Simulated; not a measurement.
**Ga_i (4-fold void) (+2) in a 54-atom cell of GaN (F-43m)**

Wanted: the geometry of Ga_i (4-fold void) at charge +2 in GaN (F-43m), and the states that it brings. We take a cell of 54 host atoms with 1 Ga put in.

Method: plane-wave PAW DFT, r2SCAN and PBEsol; relaxation and single points of a defect supercell at fixed charge in a uniform background.

## Step 1: The structure

The cell holds 55 atoms: 28 Ga and 27 N. Its edges and angles: a = 9.542 Å, b = 9.542 Å, c = 9.542 Å, α = 60.0°, β = 60.0°, γ = 60.0°. It derives from GaN (space group F-43m). Nearest the centre at fractional (0.167, 0.833, 0.833): Ga55 at 0.00 Å, N18 at 1.95 Å, N36 at 1.95 Å, N14 at 1.95 Å, N6 at 1.95 Å, Ga35 at 2.25 Å, Ga31 at 2.25 Å, Ga23 at 2.25 Å. The cell carries charge +2.

Structure file:

```xyz
55
Lattice="0.0000 6.7473 6.7473 6.7473 0.0000 6.7473 6.7473 6.7473 0.0000" Properties=species:S:1:pos:R:3 pbc="T T T"
Ga    0.0000    0.0000    0.0000
N     1.1245    1.1245    1.1245
Ga    2.2491    2.2491    0.0000
N     3.3736    3.3736    1.1245
Ga    4.4982    4.4982    0.0000
N     5.6227    5.6227    1.1245
Ga    2.2491    0.0000    2.2491
N     3.3736    1.1245    3.3736
Ga    4.4982    2.2491    2.2491
N     5.6227    3.3736    3.3736
Ga    6.7473    4.4982    2.2491
N     7.8718    5.6227    3.3736
Ga    4.4982    0.0000    4.4982
N     5.6227    1.1245    5.6227
Ga    6.7473    2.2491    4.4982
N     7.8718    3.3736    5.6227
Ga    8.9964    4.4982    4.4982
N    10.1209    5.6227    5.6227
Ga    0.0000    2.2491    2.2491
N     1.1245    3.3736    3.3736
Ga    2.2491    4.4982    2.2491
N     3.3736    5.6227    3.3736
Ga    4.4982    6.7473    2.2491
N     5.6227    7.8718    3.3736
Ga    2.2491    2.2491    4.4982
N     3.3736    3.3736    5.6227
Ga    4.4982    4.4982    4.4982
N     5.6227    5.6227    5.6227
Ga    6.7473    6.7473    4.4982
N     7.8718    7.8718    5.6227
Ga    4.4982    2.2491    6.7473
N     5.6227    3.3736    7.8718
Ga    6.7473    4.4982    6.7473
N     7.8718    5.6227    7.8718
Ga    8.9964    6.7473    6.7473
N    10.1209    7.8718    7.8718
Ga    0.0000    4.4982    4.4982
N     1.1245    5.6227    5.6227
Ga    2.2491    6.7473    4.4982
N     3.3736    7.8718    5.6227
Ga    4.4982    8.9964    4.4982
N     5.6227   10.1209    5.6227
Ga    2.2491    4.4982    6.7473
N     3.3736    5.6227    7.8718
Ga    4.4982    6.7473    6.7473
N     5.6227    7.8718    7.8718
Ga    6.7473    8.9964    6.7473
N     7.8718   10.1209    7.8718
Ga    4.4982    4.4982    8.9964
N     5.6227    5.6227   10.1209
Ga    6.7473    6.7473    8.9964
N     7.8718    7.8718   10.1209
Ga    8.9964    8.9964    8.9964
N    10.1209   10.1209   10.1209
Ga   11.2455    6.7473    6.7473
```

Known beforehand: the electronic dielectric constant, 6.00, and the static one, 10.56, computed on the host (DFPT, PBEsol, on the r2SCAN cell), and a cell off the functional's own equilibrium shifts the ionic part.

The cell's shortest repeat is 9.5 Å.

Spin is on, and the cell's moment is fixed at 1 μB.

## Step 2: Relaxation, r2SCAN

Each atom starts 0.05 Å or so off its site in a random direction: a symmetric start keeps its symmetry, and would miss off-centre moves and Jahn–Teller distortions. Forces are taken on a 2×2×2 shifted mesh. The cell holds 2 electrons fewer than the neutral one, with a uniform background that keeps it neutral on the whole. The electron count is odd, so at least one spin is unpaired; this run locks the moment at 1 μB.

The input, qp2_M1.relax/input.yaml:

```yaml
crystal:
  lattice:
    - [0.0, 2.24909694, 2.24909694]
    - [2.24909694, 0.0, 2.24909694]
    - [2.24909694, 2.24909694, 0.0]
  atoms:
    - { symbol: Ga, position: [0.0, 0.0, 0.0] }
    - { symbol: "N", position: [0.25, 0.25, 0.25] }
  supercell: [3, 3, 3]
  defects:
    - { interstitial: { symbol: Ga, position: [0.166667, 0.833333, 0.833333] } }
total_charge: 2
basis:
  ecutwfc: 500
  xc_grid: 2
hamiltonian:
  xc: r2scan
  pseudopotentials: { kind: paw, paw: { folder: soft_1 } }
kpoints:
  mp_grid: { grid: [2, 2, 2], shift: [0.5, 0.5, 0.5] }
magnetization:
  spin_polarized: true
  initial_magnetization: 1
  spin_locking: { lock_magnetization: hard }
scf:
  occupations: { method: fixed }
  max_iter: 80
output:
  forces: true
  charged_corrections: { epsilon: 6.0, static_epsilon: 10.56 }
relax:
  f_tol: 0.02
  max_steps: 80
  random_displacement: { amplitude: 0.05, seed: 771 }
checkpoint:
  write: "../qp2_M1.relax.run"
  compress: false
  write_wavefunctions: true
  write_every: 100000
```

Command:

```sh
$ dft run input.yaml --threads 4 --pin off --max-ram 15073MiB --backend cpu --events-out ev --progress --plain --runs-dir out
```

Numbers of over 12 decimals in the logs are rounded to 6 here.

Log:

```text
[... repeated set-up lines and file paths are left out, and long positions are rounded to six places ...]
Warning: This run holds its total moment fixed (magnetization.spin_locking.lock_magnetization: hard) and mixes its density by anderson or broyden (scf.mixing.algorithm, typed or taken by auto). [...]
Engine: dft, aarch64-unknown-linux-gnu
Pseudopotentials: kind: paw
Pseudopotential: Ga, paw, valence charge 13, recommended cutoff 500 eV (meta_gga), soft_1/Ga.paw
Pseudopotential: N, paw, valence charge 5, recommended cutoff 500 eV (meta_gga), soft_1/N.paw
Functional definition: r2SCAN
  parameter k0 = 0.174
  parameter k1 = 0.065
  parameter a1 = 4.9479
  exchange = r2scan_x(k0 = k0, k1 = k1, a1 = a1)
  correlation = r2scan_c
Crystal: 55 atoms, lattice volume = 614.353 Å³
Basis set: ecut = 500 eV, 15593 PW (Γ), exchange–correlation on 144×144×144 points (8 copies of the dense FFT grid, shifted against one another)
Bands: 304, of which v1, the nominal top of the filled ones, is band 249 counted from 1 (248 counted from 0)
Symmetry: 1 space group operations
k-points: 4 of 8 (time reversal used)
Non-local potential: Ga, projectors of the file, l = 0: 2, l = 1: 2, l = 2: 3, l = 3: 1
Non-local potential: N, projectors of the file, l = 0: 2, l = 1: 2, l = 2: 1
PAW form: soft (Blöchl's): semilocal exchange-correlation on the pseudo side does not see the compensation charge
PAW frozen core: Ga, regenerated for the run's functional (the file was generated under x = pbe(κ = 0.804, μ = 0.219515), c = pbe(β = 0.066725))
PAW frozen core: N, regenerated for the run's functional (the file was generated under x = pbe(κ = 0.804, μ = 0.219515), c = pbe(β = 0.066725))
PAW one-centre angular grid: Ga, 590 points (default); XC on 160 Gauss nodes
PAW one-centre angular grid: N, 302 points (default); XC on 160 Gauss nodes
Initial density: superposition of atomic densities (chi_scale 0.1, normalization cell, long waves kept (reshape's long-wave potential 0.20 eV rms))
Starting moments: Σ|m| = 1 μB on 55 of 55 sites
Initial wavefunctions: pseudopotential atomic-orbital guess
Functional: x = r2scan, c = r2scan; τ floored in thin density (d = 2e-4 eV/Å³)
SCF iter   1: F=—  HF=-116580.861966 eV  |F-HF|=—  |Δ(HF+E_count)|=         —  Δρ=6.48e-2 (↑6.25e-2 ↓6.48e-2)  dr2=7.34e1  dr2_τ=1.91e0  dr2_m=9.82e-2  M=1.000 μB ∫|m|=1.054 μB  β_m=1.20  ethr=3.10e-3  ⟨swp⟩=4.2  Hψ=7050  notcnv=0  defer=414
preconditioner: auto → Resta (q_TF=auto, 2.634 Å⁻¹)  ε∞=4.3  [insulator: Δε(μ)=1.145 eV  Ē_g=18.265 eV  n_scr=168 (ndim 8)  ℏωp=33.4 eV  f_vac=0.000  ε∞_Penn≈4.3]
spin=Collinear: Resta preconditioning applied to the charge; magnetization (m = ρ↑ − ρ↓) channel mixes plain (no charge-response kernel on spin).
SCF iter   2: F=—  HF=-116567.354071 eV  |F-HF|=—  |Δ(HF+E_count)|=    1.35e1  Δρ=4.07e-2 (↑4.07e-2 ↓4.01e-2)  dr2=2.71e1  dr2_τ=9.87e-2  dr2_m=1.76e-3  M=1.000 μB ∫|m|=1.181 μB  β_m=1.20  ethr=3.10e-3  ⟨swp⟩=2.0  Hψ=4634  notcnv=0  defer=414  κ⁻¹=1.0e0(r=1)
SCF iter   3: F=—  HF=-116564.108953 eV  |F-HF|=—  |Δ(HF+E_count)|=    3.25e0  Δρ=1.74e-2 (↑1.69e-2 ↓1.74e-2)  dr2=4.17e0  dr2_τ=2.32e-2  dr2_m=3.14e-3  M=1.000 μB ∫|m|=1.192 μB  β_m=1.20  ethr=3.10e-3  ⟨swp⟩=2.0  Hψ=3969  notcnv=0  defer=419  κ⁻¹=7.5e-2(r=2)
SCF iter   4: F=—  HF=-116563.781392 eV  |F-HF|=—  |Δ(HF+E_count)|=   3.28e-1  Δρ=9.16e-3 (↑9.16e-3 ↓8.97e-3)  dr2=1.23e0  dr2_τ=1.12e-2  dr2_m=6.11e-4  M=1.000 μB ∫|m|=1.156 μB  β_m=1.20  ethr=8.38e-4  ⟨swp⟩=2.0  Hψ=2674  notcnv=0  defer=426  κ⁻¹=1.0e-2(r=3)
SCF iter   5: F=—  HF=-116563.683388 eV  |F-HF|=—  |Δ(HF+E_count)|=   9.80e-2  Δρ=2.86e-3 (↑2.86e-3 ↓2.54e-3)  dr2=8.47e-2  dr2_τ=5.22e-4  dr2_m=1.05e-3  M=1.000 μB ∫|m|=1.134 μB  β_m=1.20  ethr=2.48e-4  ⟨swp⟩=3.0  Hψ=4032  notcnv=0  defer=424  κ⁻¹=4.2e-4(r=4)
SCF iter   6: F=—  HF=-116563.724063 eV  |F-HF|=—  |Δ(HF+E_count)|=   4.07e-2  Δρ=2.06e-3 (↑1.78e-3 ↓2.06e-3)  dr2=4.16e-2  dr2_τ=1.88e-4  dr2_m=2.68e-4  M=1.000 μB ∫|m|=1.148 μB  β_m=1.20  ethr=1.70e-5  ⟨swp⟩=2.4  Hψ=3363  notcnv=0  defer=428  κ⁻¹=3.6e-4(r=5)
SCF iter   7: F=—  HF=-116563.748772 eV  |F-HF|=—  |Δ(HF+E_count)|=   2.47e-2  Δρ=7.07e-4 (↑7.07e-4 ↓6.69e-4)  dr2=6.62e-3  dr2_τ=3.97e-5  dr2_m=1.23e-4  M=1.000 μB ∫|m|=1.155 μB  β_m=1.20  ethr=8.36e-6  ⟨swp⟩=2.5  Hψ=4033  notcnv=0  defer=428  κ⁻¹=7.2e-5(r=6)
SCF iter   8: F=—  HF=-116563.749504 eV  |F-HF|=—  |Δ(HF+E_count)|=   7.32e-4  Δρ=1.86e-4 (↑1.86e-4 ↓1.75e-4)  dr2=4.25e-4  dr2_τ=5.02e-6  dr2_m=1.78e-5  M=1.000 μB ∫|m|=1.147 μB  β_m=1.20  ethr=1.33e-6  ⟨swp⟩=2.0  Hψ=4464  notcnv=0  defer=428  κ⁻¹=1.3e-5(r=7)
SCF iter   9: F=—  HF=-116563.749813 eV  |F-HF|=—  |Δ(HF+E_count)|=   3.09e-4  Δρ=1.06e-4 (↑1.06e-4 ↓1.05e-4)  dr2=1.13e-4  dr2_τ=1.37e-6  dr2_m=1.32e-6  M=1.000 μB ∫|m|=1.148 μB  β_m=1.20  ethr=8.55e-8  ⟨swp⟩=2.0  Hψ=4015  notcnv=0  defer=428  κ⁻¹=2.4e-6(r=8)
SCF iter  10: F=—  HF=-116563.750173 eV  |F-HF|=—  |Δ(HF+E_count)|=   3.61e-4  Δρ=5.38e-5 (↑5.19e-5 ↓5.38e-5)  dr2=1.97e-5  dr2_τ=2.86e-7  dr2_m=2.79e-7  M=1.000 μB ∫|m|=1.148 μB  β_m=1.20  ethr=2.28e-8  ⟨swp⟩=2.0  Hψ=4008  notcnv=0  defer=428  κ⁻¹=1.1e-6(r=8)
SCF iter  11: F=—  HF=-116563.750262 eV  |F-HF|=—  |Δ(HF+E_count)|=   8.81e-5  Δρ=3.08e-5 (↑3.08e-5 ↓3.07e-5)  dr2=8.19e-6  dr2_τ=7.40e-8  dr2_m=1.24e-7  M=1.000 μB ∫|m|=1.148 μB  β_m=1.20  ethr=2.01e-9  ⟨swp⟩=4.0  Hψ=7445  notcnv=0  κ⁻¹=9.2e-7(r=8)
SCF iter  12: F=-116563.750279 eV  HF=-116563.750277 eV  |F-HF|=2.17e-6  |Δ(HF+E_count)|=   1.53e-5  Δρ=1.57e-5 (↑1.57e-5 ↓1.57e-5)  dr2=2.89e-6  dr2_τ=2.36e-8  dr2_m=7.66e-9  M=1.000 μB ∫|m|=1.148 μB  ethr=1.65e-9  ⟨swp⟩=3.0  Hψ=6367  notcnv=0
SCF 1 converged in 12 iterations: F = -116563.750279 eV  dr2 = 2.89e-6
  greatest PAW one-centre occupation: 0.995 electrons in one spin orbital (limit 2), on the Ga atom at site 12 (counted from 0), in its partial waves of l = 2
relax step   1: F+E_penalty+E_count = -116563.75027899 eV  Δ(F+E_penalty+E_count) = +0.000e0 eV  max|allowed force component| = 6.878e0 eV/Å  Δτ_max = 0.0000 Å  (12 SCF iters, dr2 threshold 1.00e-5 eV, accepted)
[... the SCF cycles and remarks between the steps are left out from here to the last step ...]
relax step   2: F+E_penalty+E_count = -116567.44478728 eV  Δ(F+E_penalty+E_count) = -3.695e0 eV  max|allowed force component| = 2.881e0 eV/Å  Δτ_max = 0.1238 Å  (9 SCF iters, dr2 threshold 1.00e-4 eV, accepted)
relax step   3: F+E_penalty+E_count = -116568.37820394 eV  Δ(F+E_penalty+E_count) = -9.334e-1 eV  max|allowed force component| = 9.244e-2 eV/Å  Δτ_max = 0.1144 Å  (8 SCF iters, dr2 threshold 1.00e-4 eV, accepted)
relax step   4: F+E_penalty+E_count = -116568.38119591 eV  Δ(F+E_penalty+E_count) = -2.992e-3 eV  max|allowed force component| = 1.475e-2 eV/Å  Δτ_max = 0.0159 Å  (8 SCF iters, dr2 threshold 5.34e-7 eV, accepted)
iter 1 solved again at ethr=3.71e-11 eV; its pass at ethr=3.10e-3 eV (dr2=1.85e-7 eV) is discarded
SCF iter   1: F=—  HF=-116568.381195 eV  |F-HF|=—  |Δ(HF+E_count)|=         —  Δρ=3.12e-6 (↑3.12e-6 ↓3.06e-6)  dr2=1.85e-7  dr2_τ=9.70e-10  dr2_m=1.83e-9  M=1.000 μB ∫|m|=1.106 μB  β_m=1.20  ethr=3.71e-11  ⟨swp⟩=1.0  Hψ=6160  notcnv=0  defer=402
SCF iter   2: F=—  HF=-116568.381196 eV  |F-HF|=—  |Δ(HF+E_count)|=   2.59e-7  Δρ=2.38e-6 (↑2.31e-6 ↓2.38e-6)  dr2=1.08e-7  dr2_τ=5.23e-10  dr2_m=1.76e-10  M=1.000 μB ∫|m|=1.106 μB  β_m=1.20  ethr=3.71e-11  ⟨swp⟩=2.0  Hψ=3735  notcnv=0  defer=402  κ⁻¹=1.0e0(r=1)
SCF iter   3: F=-116568.381196 eV  HF=-116568.381196 eV  |F-HF|=5.65e-9  |Δ(HF+E_count)|=   2.99e-7  Δρ=1.32e-6 (↑1.32e-6 ↓1.09e-6)  dr2=2.18e-8  dr2_τ=1.11e-10  dr2_m=2.97e-10  M=1.000 μB ∫|m|=1.106 μB  ethr=2.01e-11  ⟨swp⟩=3.4  Hψ=6443  notcnv=0
SCF 5 converged in 3 iterations: F = -116568.381196 eV  dr2 = 2.18e-8
relax step   5: F+E_penalty+E_count = -116568.38119601 eV  Δ(F+E_penalty+E_count) = -1.035e-7 eV  max|allowed force component| = 1.478e-2 eV/Å  Δτ_max = 0.0000 Å  (3 SCF iters, accepted)
NSCF: frozen V_eff on 4 k-points
the band table was solved once a step of the walk had ended and its energy, with any forces and stress, was formed, with the checks that follow a solve (9372 applications of the Hamiltonian). They found nothing against the state; [...]
iter 1 solved again at ethr=4.38e-12 eV; its pass at ethr=3.10e-3 eV (dr2=2.18e-8 eV) is discarded
SCF iter   1: F=—  HF=-116568.381196 eV  |F-HF|=—  |Δ(HF+E_count)|=         —  Δρ=1.32e-6 (↑1.32e-6 ↓1.09e-6)  dr2=2.18e-8  dr2_τ=1.11e-10  dr2_m=2.96e-10  M=1.000 μB ∫|m|=1.106 μB  β_m=1.20  ethr=4.38e-12  ⟨swp⟩=1.2  Hψ=7258  notcnv=0
SCF iter   2: F=-116568.381196 eV  HF=-116568.381196 eV  |F-HF|=2.55e-9  |Δ(HF+E_count)|=   4.45e-9  Δρ=9.35e-7 (↑8.88e-7 ↓9.35e-7)  dr2=1.35e-8  dr2_τ=3.83e-11  dr2_m=1.26e-11  M=1.000 μB ∫|m|=1.106 μB  ethr=4.38e-12  ⟨swp⟩=2.0  Hψ=4452  notcnv=0
SCF 6 converged in 2 iterations: F = -116568.381196 eV  dr2 = 1.35e-8
NSCF: frozen V_eff on 4 k-points
the band table was solved once a step of the walk had ended and its energy, with any forces and stress, was formed, with the checks that follow a solve (7186 applications of the Hamiltonian). They found nothing against the state; [...]
SCF converged after 2 iterations
Stability not checked: this state was not tested for a lower state beside it, because the mixer in use, unlike msr1, does not test its closes by its own steps (another_mixer; see scf.mixing.algorithm and scf.lower_state_search)
Magnetization: 1.0000 μB (249.0000 up, 248.0000 down)
Absolute magnetization: 1.0649 μB (∫|ρ↑−ρ↓|, with the PAW one-centre terms)
Spin contamination: 0.0007 ħ² per cell (⟨S²⟩ above its minimum at these occupations)
Per-site moments (μB) at R_I (Å): [(0.0020868, 0.772145), (0.013702, 0.772145), (0.000970246, 0.798703), [... 52 left out ...]
Free energy (F): -116568.381196 eV
Harris-Foulkes:  -116568.381196 eV  (|F-HF|=2.55e-9)
Internal energy: -116568.381196 eV  (E = F + TS)
E sigma→0 (E₀):  -116568.381196 eV
Fermi energy:    12.833960 (↑ 13.225512, ↓ 9.725551) eV
--- Per-component energies (eV) ---
  E_band       = -288.956235
  E_kinetic    = 6599.581508
  E_local      = -39095.255418  (includes V_loc(G=0)·N_el)
  E_nonlocal   = -1523.079534
  E_hartree    = 24983.634329
  E_xc         = -3174.918773
  E_vxc        = -3823.054610  (∫ρ·V_xc dr)
  E_paw        = -59820.884184  (= ΣΔE_a)
  E_vpaw       = -12622.573773  (= ΣTr[D̂ρ^β])
  E_aug_tail   = 0.000640  (compensation charges beyond the density's cutoff)
  E_vtau       = 208.155912  (kinetic-family band-sum trace: ∫τ·v_τ [+ j·A + Jᵃ·Aᵃ] dr)
  E_ewald      = -44518.375685
  E_core_change = -19.084079  (= ΣΔE_core)
  E_smearing   = -0.000000  (= −TS)
  E_closure    = -0.000000  (closes the sum)
  E_deformation_potential = 37.156821  (in the stress; not in F)
  Σ components = -116568.381196   (vs F -116568.381196, Δ=0.00e0)
--- Forces (eV/Å), atoms counted from 1 ---
  atom   1  Ga    -0.00117517     0.00760321    -0.00471004
  atom   2  N      0.00300239    -0.00144161    -0.00090787
  [... 2 atoms left out ...]
  atom   5  Ga    -0.00938023     0.00468561    -0.00059245
  atom   6  N     -0.00724544     0.01477991    -0.00117303
  [... 6 atoms left out ...]
  atom  13  Ga    -0.00058238     0.00027175     0.00983871
  atom  14  N      0.00472128    -0.00085285     0.00250499
  [... 3 atoms left out ...]
  atom  18  N      0.00006654    -0.00062005     0.00124065
  [... 4 atoms left out ...]
  atom  23  Ga     0.00460846    -0.00596914     0.00436304
  [... 7 atoms left out ...]
  atom  31  Ga     0.00406630    -0.00237582     0.00012164
  [... 3 atoms left out ...]
  atom  35  Ga     0.00220464    -0.00693328     0.00020629
  atom  36  N      0.01096583    -0.00924025    -0.00179370
  [... 18 atoms left out ...]
  atom  55  Ga    -0.00577542    -0.00368246    -0.00605135
  max |Σ_I F_I| component: 6.61e-4 eV/Å
--- Charged-cell corrections in eV (Makov–Payne, q = +2.000 e, ε = 10.560) ---
  F (periodic)     = -116568.381196  (uncorrected; the corrections below are reported, never added to it)
  E_corr1          = +0.926584  (monopole, q²α_M/2εL)
  F Makov-Payne    = -116567.454612  (F + E_corr1; no measured alignment; for a localised charge, not one spread in a band: unchecked)
  no potential alignment in this run, which stands beside a crystal: run the host's input off dft write-host-input, and read the two finished runs by dft place-levels (neither reads a slab, a wire or a sheet, whose cell leaves a vacuum)
--- Band table (eV; the first three rows and the last of 8) ---
  k-point 0 ↑: bands = ["-7.3281", "-6.8418", "-6.7909", "-6.7900", [... 296 left out ...] "19.3367", "19.6183", "20.1398", "20.1816"]
  k-point 1 ↑: bands = ["-7.2552", "-6.8711", "-6.8100", "-6.7975", [... 296 left out ...] "19.0826", "19.3856", "19.7663", "19.9183"]
  [... further k-points left out ...]
--- Relaxed structure (5 steps of the walk, 5 accepted, 0 SCFs on fresh bases) ---
  F+E_penalty+E_count = -116568.38119601 eV   max|allowed force component| = 1.478e-2 eV/Å
  atoms:
    - { symbol: Ga, position: [-0.016556, 0.017186, 0.016608] }
    - { symbol: N, position: [0.085172, 0.085685, 0.085500] }
    [... 2 atoms left out ...]
    - { symbol: Ga, position: [-0.016646, 0.016828, 0.649860] }
    - { symbol: N, position: [0.084261, 0.081409, 0.750728] }
    [... 6 atoms left out ...]
    - { symbol: Ga, position: [-0.016580, 0.649947, 0.016513] }
    - { symbol: N, position: [0.084508, 0.750949, 0.080863] }
    [... 3 atoms left out ...]
    - { symbol: N, position: [0.084122, 0.750661, 0.750594] }
    [... 4 atoms left out ...]
    - { symbol: Ga, position: [0.350545, 0.016799, 0.649901] }
    [... 7 atoms left out ...]
    - { symbol: Ga, position: [0.350539, 0.649929, 0.016780] }
    [... 3 atoms left out ...]
    - { symbol: Ga, position: [0.350209, 0.649885, 0.649928] }
    - { symbol: N, position: [0.414829, 0.750727, 0.750873] }
    [... 18 atoms left out ...]
    - { symbol: Ga, position: [0.166884, 0.833484, 0.833106] }
```

Wall time 9.7 min (4 threads of Arm Neoverse V2, shared host); peak memory 6.2 GiB; 37 min of CPU time.

Relaxation path:

```csv
step,energy less that of the first step (eV),largest force component (eV/Å)
1,0.0000,6.8780
2,-3.6945,2.8813
3,-4.6279,0.0924
4,-4.6309,0.0148
5,-4.6309,0.0148
```

The atoms that moved most (Å, from the sites as typed, ahead of the random displacement, the mean shift of all atoms taken out):

```csv
atom,dx,dy,dz,length
Ga31,0.000,0.228,0.001,0.228
Ga1,0.228,-0.001,0.002,0.228
Ga23,0.000,0.002,0.227,0.227
Ga13,-0.001,-0.002,-0.227,0.227
Ga5,0.000,-0.227,-0.001,0.227
Ga35,-0.226,0.000,-0.002,0.226
N32,0.026,0.031,0.026,0.048
N2,0.030,0.026,0.026,0.048
```

The largest force component ends at 0.0148 eV/Å, within the tolerance of 0.02 eV/Å. The energy fell by 4.63 eV, counted from the randomly displaced start.

Neighbours of Ga55 at the end:

```csv
atom,distance (Å)
N14,1.930
N6,1.932
N36,1.932
N18,1.933
Ga5,2.475
Ga35,2.475
Ga23,2.476
Ga13,2.476
Ga1,2.478
Ga31,2.478
```

[end of part 1 of 2]

[Logs are printed without paths, hosts, clocks, repeated set-up lines and the standing remarks that a program may print on its own settings, such as how far it seeks lower states.]

[Hosts, paths, dates, database ids (printed as entryN), source tags and the programs' standing remarks are cut or masked in the printed files.]

[A defect's name tells the site on which it was built; relaxed atoms can leave that site.]

[For some hosts the program warned that the k-mesh of the response run may be too coarse for force constants and the static dielectric constant; such warnings are not shown here.]
